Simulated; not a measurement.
# Effective band structure of Sc2BC2 with N on a C site, part 3 of 3

How much of the parent's band structure survives the defect in Sc2BC2 with N on a C site?

DFT, PBE, plane-wave PAW, default files, scalar-relativistic.

So far: The host crystal; Relaxing the atoms; Unfolding onto the small cell.

## Step 4: Unfolding onto the small cell (continued)

The intensity has structure finer than the step of the table below, so its rows give means over 1 eV, whole bins alone (the curve runs from -29.8 to 1.38 eV). Peaks (eV: height): Sc L-alpha -2.0: 66.0, -0.3: 99.9; C K -3.2: 99.9; C K, E along x -2.0: 131; C K, E along y -2.0: 131; C K, E along z -3.4: 139.

Shapes are the site's partial DOS without matrix elements, which overweights lines from ligand s bands. Table of intensity by emission energy less the core level's binding energy, zero at the Fermi level; means over each step; 7 of 13 lines; values in % of the unpolarised maximum:

```tsv
emission energy less the core level's binding energy (eV)	Sc L-alpha	C K	C K, E along x	C K, E along y	C K, E along z	N K	N K, E along x
-29	0.401	0.844	0.865	0.865	0.804	0.640	0.628
-28	0.713	1.64	1.71	1.71	1.50	1.08	1.10
-27	0.645	1.49	1.59	1.59	1.29	0.834	0.874
-26	0.351	0.724	0.767	0.767	0.637	0.432	0.439
-25	0.216	0.375	0.385	0.385	0.357	0.270	0.256
-24	0.168	0.241	0.236	0.236	0.252	0.212	0.187
-23	0.154	0.184	0.170	0.170	0.211	0.194	0.159
-22	0.157	0.158	0.138	0.138	0.199	0.197	0.149
-21	0.174	0.149	0.122	0.122	0.204	0.216	0.150
-20	0.205	0.151	0.115	0.115	0.223	0.255	0.158
-19	0.264	0.164	0.116	0.116	0.259	0.332	0.172
-18	0.396	0.189	0.122	0.122	0.324	0.519	0.193
-17	0.817	0.248	0.138	0.138	0.469	1.20	0.221
-16	1.43	0.346	0.163	0.163	0.712	2.27	0.260
-15	1.00	0.401	0.176	0.176	0.850	1.19	0.313
-14	1.16	0.642	0.212	0.212	1.50	0.777	0.391
-13	2.72	1.76	0.313	0.313	4.66	0.899	0.536
-12	7.90	4.46	0.530	0.530	12.3	1.51	0.794
-11	9.57	3.14	0.576	0.576	8.28	1.82	1.01
-10	4.61	1.49	0.561	0.561	3.35	2.00	1.29
-9	1.98	1.19	0.716	0.716	2.15	3.38	1.97
-8	2.17	1.76	1.18	1.18	2.93	8.85	3.82
-7	6.09	4.84	3.06	3.06	8.39	56.9	12.5
-6	15.6	19.7	12.4	12.4	34.2	84.0	73.8
-5	32.6	50.8	28.8	28.8	94.7	85.9	109
-4	42.5	71.6	53.7	53.7	108	66.1	83.7
-3	61.0	95.1	99.1	99.1	87.0	43.1	59.4
-2	59.2	80.8	114	114	14.8	24.0	34.1
-1	50.5	33.8	48.6	48.6	4.29	11.1	15.7
0	55.9	12.6	17.2	17.2	2.93	5.53	7.30
```

Window up to 3.4 eV. Shell moments, by row:

```tsv
element	shell	occupied states an atom	centre of occupied part (eV)	rms width of occupied part (eV)	centre up to the window's top (eV)	rms width up to the window's top (eV)
B	2s	0.7417	-10.18	3.947	-9.655	4.594
B	2p	2.49	-6.051	4.568	-4.963	5.009
C	2s	1.199	-10.25	3.581	-9.856	4.155
C	2p	3.49	-3.856	3.695	-3.262	3.929
N	2s	1.394	-14.87	3.662	-14.02	5.186
N	2p	4.217	-5.278	3.014	-4.691	3.527
Sc	4s	0.377	-8.402	5.497	-6.251	6.469
Sc	3p	5.877	-27.58	0.2013	-27.58	0.2013
Sc	4p*	0.163	-4.98	4.089	-2.47	4.699
Sc	3d	1.787	-3.507	3.746	0.07313	3.638
```

Shapes are the site's partial DOS without matrix elements, which overweights lines from ligand s bands. Emission peaks, by row:

```tsv
line	energy (eV)	height (%)
Sc L-alpha	-3.1	63.81
Sc L-alpha	-2.05	66.09
Sc L-alpha	-0.3	100
C K	-11.8	5.055
C K	-3.25	100
C K	-2.1	92.54
C K, E along x	-2.75	113.1
C K, E along x	-2.05	131.4
C K, E along y	-2.75	113.1
C K, E along y	-2.05	131.4
C K, E along z	-11.8	14.01
C K, E along z	-4.85	103.4
C K, E along z	-3.4	139.2
N K	-6.6	100
N K	-5.05	90.62
N K, E along x	-5.05	116.4
N K, E along y	-5.05	116.4
N K, E along z	-6.6	256.6
N K, E along z	-4.9	39.58
B K	-16.05	6.701
B K	-10.75	63.47
B K	-3.45	100
B K	-0.35	65.04
B K, E along x	-3.5	113.2
B K, E along x	-0.35	96.36
B K, E along y	-3.5	113.2
B K, E along y	-0.35	96.36
B K, E along z	-16.05	19.39
B K, E along z	-10.75	188.1
B K, E along z	-6.6	14.63
B K, E along z	-3.4	75.23
```

Recipe: projected DOS times atomic cross section and asymmetry factor (linear light, 0° from the polarisation), occupied states only, Fermi edge at 77 K, a Lorentzian width of 0.1 eV growing by 0.08 eV per eV of binding energy, and a resolution of 0.45 eV. Curves are cut 10 eV under the photon energy, above any shell that the free atom's threshold puts out of reach, or at the lower edge of the window: 11.2 eV at 21.2 eV, 29.9 eV at 100 eV, 29.9 eV at 600 eV, 29.9 eV at 1486.7 eV and 29.9 eV at 9251.7 eV. A star in tables and legends marks shells that hold the states left over by the projection (0.4 % of the filled ones), a stand-in for orbitals that the files don't project on. Matrix elements of the solid and inelastic losses aren't modelled, nor non-dipole terms, which matter above 3 keV.

Share of each shell in the spectrum's area (%), by photon energy:

```tsv
shell	21.2 eV	100 eV	600 eV	1486.7 eV	9251.7 eV
B 2s	0.8	2.5	0.9	0.8	1.3
B 2p	13.0	1.5	0.1	0.0	0.0
C 2s	2.9	10.9	5.0	5.1	9.2
C 2p	54.1	11.4	0.6	0.2	0.0
N 2s	0.0	2.3	1.4	1.5	3.1
N 2p	9.7	4.2	0.3	0.1	0.0
Sc 4s	0.2	0.5	0.6	1.2	7.2
Sc 3p	0.0	41.9	88.5	90.0	78.9
Sc 3d	19.2	24.7	2.6	0.9	0.1
```

Cross sections used, in Mb an electron:

```tsv
shell	21.2 eV	100 eV	600 eV	1486.7 eV	9251.7 eV
B 2s	0.80	0.12	0.0018	1.4e-4	5.0e-7
B 2p	1.6	0.027	7.6e-5	2.4e-6	1.4e-9
C 2s	0.58	0.18	0.0035	3.1e-4	1.3e-6
C 2p	2.7	0.079	2.7e-4	9.8e-6	6.5e-9
N 2s	-	0.23	0.0060	5.8e-4	2.6e-6
N 2p	3.1	0.17	6.8e-4	2.8e-5	2.1e-8
Sc 4s	0.085	0.021	0.0012	2.0e-4	2.8e-6
Sc 3p	-	0.22	0.015	0.0015	4.4e-6
Sc 3d	3.1	0.33	0.0016	5.7e-5	2.4e-8
```

The largest force component on a free atom is 0.020 eV/Å, so the atoms are at rest for these settings too. The starting moments died away, so the state found is non-magnetic, though the electron count is odd, and a semilocal functional can miss a localised moment. At the Fermi level the DOS is 6.95 states/eV a cell, and on the broadened curves Sc 3d holds 66 % of the total there.

## Step 5: Results

| Item | Value |
| --- | --- |
| least gap of the main run, on its meshes and path | under 0.05 eV or none |
| weight of the stored levels near the edges (6 eV each way at most) held by levels of under half a state | 29 %, in 18.1 levels a point |
| strongest listed peak within 13 eV of the zero, at 1486.7 eV | 11.7 eV binding, mostly C 2s |
| strongest listed peak within 13 eV of the zero, at 21.2 eV | 3.2 eV binding, mostly C 2p |
| Sc 3d centre of the filled part | -3.51 eV (1.8 states an atom) |

In words: In Sc2BC2 with N on a C site, 42 % of the unfolded weight of the stored levels near the edges (6 eV each way at most) lies in levels of weight 0.8 or more, which follow one band of the small cell, and 29 % in levels under 0.5 (counting the strongest levels, 40 or so a point); close or degenerate levels can share a band's weight without a visible splitting, and the cell has no clear gap on its mesh. At 21.2 eV the valence spectrum has its highest listed peaks within 10.8 eV at 0.3 eV (Sc 3d), 2.1 eV (C 2p) and 3.2 eV (C 2p). At 1486.7 eV the valence spectrum has its highest listed peaks within 13 eV at 5.0 eV (mixed, C 2s leading), 6.5 eV (mixed, N 2s leading) and 11.7 eV (C 2s), and the deeper Sc 3p line at 27.6 eV is higher still (without the spin–orbit splitting that a measurement shows). The shell named is the one with most of the intensity, cross sections included, not always the one with most states there. Point labels of the unfolded spectra are those of the small cell's ideal zone; band tables of other cells use their own zones, and a strained cell shifts the points a little. One cell of 20 atoms and one direction of each star were sampled; over many such cells the split levels would merge into broadened bands.

Wall times of the underlying runs (cutoff 420 eV), all on 2 threads of Arm Neoverse V1, shared host:

| run | level | formula | atoms | k-mesh | wall time |
| --- | --- | --- | --- | --- | --- |
| SCF | PBE | Sc2BC2 | 5 | 10×10×10 | 3.7 s |
| relaxation of atoms | PBE, spin-polarised | Sc8B4C7N | 20 | 8×8×8 | 13 min |
| SCF, states at listed k-points and DOS | PBE, spin-polarised | Sc8B4C7N | 20 | 8×8×8 | 10 min |

[Logs are printed without paths, hosts, clocks, repeated set-up lines and the standing remarks that a program may print on its own settings, such as how far it seeks lower states.]

[Hosts, paths, dates, database ids (printed as entryN), source tags and the programs' standing remarks are cut or masked in the printed files.]

[Maps of the electrostatic potential energy from the program leave out the sawtooth potential of an applied field or a dipole correction, so their vacuum need not be flat; work functions include it.]
